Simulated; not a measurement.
# CaSi2 (R-3m): from the cell to its phonons

How does CaSi2 (R-3m) vibrate, and is this structure a minimum?

Method: DFT PBEsol, scalar-relativistic, plane waves, PAW.

This is a report of a sequence of runs, with most program output left out.

## Step 1: The structure

Symmetry: R-3m, No. 166, trigonal system. The conventional cell has a = 3.838 Å, b = 3.838 Å, c = 15.836 Å, α = 90.00°, β = 90.00°, γ = 120.00°. Nearest to Ca lie 8 Si at 3.10 to 3.12 Å. Nearest to Si lie 3 Si at 2.41 Å and 4 Ca at 3.10 to 3.12 Å. Farther neighbours are not listed.

## Step 2: Relaxation

Harmonic phonons are second derivatives at a point where the forces vanish, and they are wanted at zero stress, so atoms and cell are relaxed first.

File input.yaml:

```yaml
crystal:
  lattice:
    - [1.9191307342, 1.108010646, 5.2785132902]
    - [-1.9191307342, 1.108010646, 5.2785132902]
    - [0.0, -2.216021292, 5.2785132902]
  atoms:
    - { symbol: Ca, position: [0.0, 0.0, 0.0] }
    - { symbol: Si, position: [0.80316045, 0.80316045, 0.80316045] }
    - { symbol: Si, position: [0.19683955, 0.19683955, 0.19683955] }
kpoints:
  mp_grid: { grid: [15, 15, 15] }
hamiltonian:
  xc: pbesol
scf:
  occupations: { method: gaussian, width: 0.1 }
output:
  forces: true
  stress: true
  eigenvalues: true
relax:
  adjacent_minimum: "off"
  f_tol: 0.005
  max_steps: 80
  cell: { stress_tol: 0.05 }
```

Command:

```bash
$ dft run input.yaml --threads 4 --pin off --max-ram 14336MiB --backend cpu --events-out ev --progress --plain --runs-dir out
```

Wall time 25 s (4 threads of Arm Neoverse V1, shared host); peak memory 0.58 GiB.

The steps of the relaxation:

| step | energy less that of the first step (eV) | largest force component (eV/Å) | pressure (GPa) | volume (Å³) |
| --- | --- | --- | --- | --- |
| 1 | 0.0000 | 0.0966 | -1.50 | 67.35 |
| 2 | -0.0084 | 0.1060 | 0.32 | 65.20 |
| 3 | -0.0097 | 0.0135 | -0.07 | 65.68 |
| 4 | -0.0098 | 0.0054 | -0.03 | 65.65 |
| 5 | -0.0098 | 0.0001 | 0.00 | 65.63 |
| 6* | -0.0096 | 0.0001 | 0.00 | 65.63 |

Relaxation steps marked * repeat the geometry before them on a plane-wave basis chosen anew for their cell, so energy and pressure can jump there.

The run keeps the 12 symmetry operations that it works with, so distortions that break them were not tested.

| conventional cell, symmetrised | before | after | change |
| --- | --- | --- | --- |
| a (Å) | 3.838 | 3.809 | -0.8 % |
| b (Å) | 3.838 | 3.809 | -0.8 % |
| c (Å) | 15.836 | 15.669 | -1.1 % |
| volume (Å³/atom) | 22.45 | 21.88 | -2.6 % |

The atoms that moved most (Å, as changes of fractional coordinates times the final cell):

| atom | dx | dy | dz | length |
| --- | --- | --- | --- | --- |
| Si2 | 0.000 | 0.000 | -0.014 | 0.014 |
| Si3 | 0.000 | 0.000 | 0.014 | 0.014 |

Final coordinates:

```cif
data_structure
_symmetry_space_group_name_H-M 'P 1'
_symmetry_Int_Tables_number 1
_cell_length_a 5.6671
_cell_length_b 5.6671
_cell_length_c 5.6671
_cell_angle_alpha 39.274
_cell_angle_beta 39.274
_cell_angle_gamma 39.274
_cell_volume 65.63
loop_
_atom_site_label
_atom_site_type_symbol
_atom_site_fract_x
_atom_site_fract_y
_atom_site_fract_z
_atom_site_occupancy
Ca1 Ca 0.00000 0.00000 0.00000 1
Si2 Si 0.80230 0.80230 0.80230 1
Si3 Si 0.19770 0.19770 0.19770 1
```

This step gave:

```
pressure          : -0.004311 GPa
volume per atom   : 21.88 Å³
gap on the k-mesh : 0 eV
```

In this step the volume went from 22.45 to 21.88 Å³/atom.

## Step 3: Tight relaxation

Phonons need a cell at rest on their own settings, so the relaxation is repeated with tight tolerances on forces and stress on the k mesh and occupations of the first response run.

File input.yaml:

```yaml
crystal:
  lattice:
    - [1.9045169263, 1.0995733601, 5.2230506638]
    - [-1.9045169263, 1.0995733601, 5.2230506638]
    - [0.0, -2.1991467201, 5.2230506638]
  atoms:
    - { symbol: Ca, position: [0.0, 0.0, 0.0] }
    - { symbol: Si, position: [0.8022988225, 0.8022988225, 0.8022988225] }
    - { symbol: Si, position: [0.1977011775, 0.1977011775, 0.1977011775] }
kpoints:
  mp_grid: { grid: [15, 15, 15] }
hamiltonian:
  xc: pbesol
scf:
  occupations: { method: methfessel_paxton, width: 0.2 }
output:
  forces: true
  stress: true
  eigenvalues: true
relax:
  adjacent_minimum: "off"
  f_tol: 0.001
  max_steps: 60
  cell: { stress_tol: 0.01 }
```

Elapsed: 10 s, on 4 threads; peak memory 0.58 GiB; 39 s of CPU time.

Little changed from the start: no atom moved by 0.005 Å and no cell edge by 0.1 %.

Numbers from this step:

| Property | Result |
| --- | --- |
| pressure | -0.003267 GPa |

The largest force component left is 0.27 meV/Å and the pressure is -0.003 GPa, within the tolerances set. The cell now holds 21.88 Å³/atom.

## Step 4: Modes at Γ

The zone centre is the only wavevector solved here; it holds the modes that light can see, as far as symmetry allows. No field response is asked, since the mesh shows no gap.

Edit input.yaml of step 3 so:

```diff
@@ -16,9 +16,4 @@
 output:
-  forces: true
-  stress: true
   eigenvalues: true
-relax:
-  adjacent_minimum: "off"
-  f_tol: 0.001
-  max_steps: 60
-  cell: { stress_tol: 0.01 }
+phonons:
+  method: dfpt
```

Wall time 1.9 min (4 threads); peak memory 2.5 GiB; 7.1 min of CPU time.

This step gave:

- sum-rule residual before enforcement: 3.65e-5 eV/Å²
- point group: -3m
- highest optical mode at the zone centre (no LO-TO term): 419.8 cm⁻¹
- lowest optical zone-centre mode: 170.2 cm⁻¹

Patterns of degenerate modes are one choice out of their space. The modes at Γ (shares of kinetic energy by element, %):

| mode | frequency (cm⁻¹) | symmetry | Ca % | Si % |
| --- | --- | --- | --- | --- |
| 1 | 0.0 | acoustic | 42 | 58 |
| 2 | 0.0 | acoustic | 42 | 58 |
| 3 | 0.0 | acoustic | 42 | 58 |
| 4 | 170.2 | Eu | 58 | 42 |
| 5 | 170.2 | Eu | 58 | 42 |
| 6 | 267.3 | A2u | 58 | 42 |
| 7 | 367.0 | A1g | 0 | 100 |
| 8 | 419.8 | Eg | 0 | 100 |
| 9 | 419.8 | Eg | 0 | 100 |

Displacements in mode 4 (170.2 cm⁻¹), the largest set to 1:
```
Ca1  0.00  1.00  0.00
Si2  0.00 -0.71  0.00
Si3  0.00 -0.71  0.00
```

Displacements in mode 6 (267.3 cm⁻¹), the largest set to 1:
```
Ca1  0.00  0.00  1.00
Si2  0.00  0.00 -0.71
Si3  0.00  0.00 -0.71
```

Before it was imposed, the acoustic sum rule was missed by 3.7e-5 eV/Å². Small misses are needed for a sound result but don't prove that mesh and cutoff are converged. The lowest optical mode is real, 170 cm⁻¹.

## Step 5: Summary of results

| Quantity | Value |
| --- | --- |
| space group after relaxation (within 0.01 Å) | R-3m |
| volume per atom | 21.9 Å³ |
| electronic character | no gap on this mesh |
| highest optical mode at the zone centre (no LO-TO term) | 420 cm⁻¹ |
| lowest optical zone-centre mode | 170 cm⁻¹ |
| imaginary modes at Γ (the only wavevector solved) | none |

What this shows: The structure is stable against zone-centre distortions, since no mode there is imaginary; other wavevectors were not solved, so zone-boundary instabilities are untested. The optical modes at Γ span 170 to 420 cm⁻¹. No dispersion was computed. The highest mode in this list at Γ, 419.8 cm⁻¹, is mostly motion of Si (100 % of the kinetic energy). With no gap, or one that is small against the smearing, the frequencies hang on the k mesh and the smearing, most of all near Kohn anomalies. These are harmonic frequencies at zero temperature: anharmonic shifts, linewidths and thermal expansion are left out.

[Logs are printed without paths, hosts, clocks, repeated set-up lines and the standing remarks that a program may print on its own settings, such as how far it seeks lower states.]

[Hosts, paths, dates, database ids (printed as entryN), source tags and the programs' standing remarks are cut or masked in the printed files.]
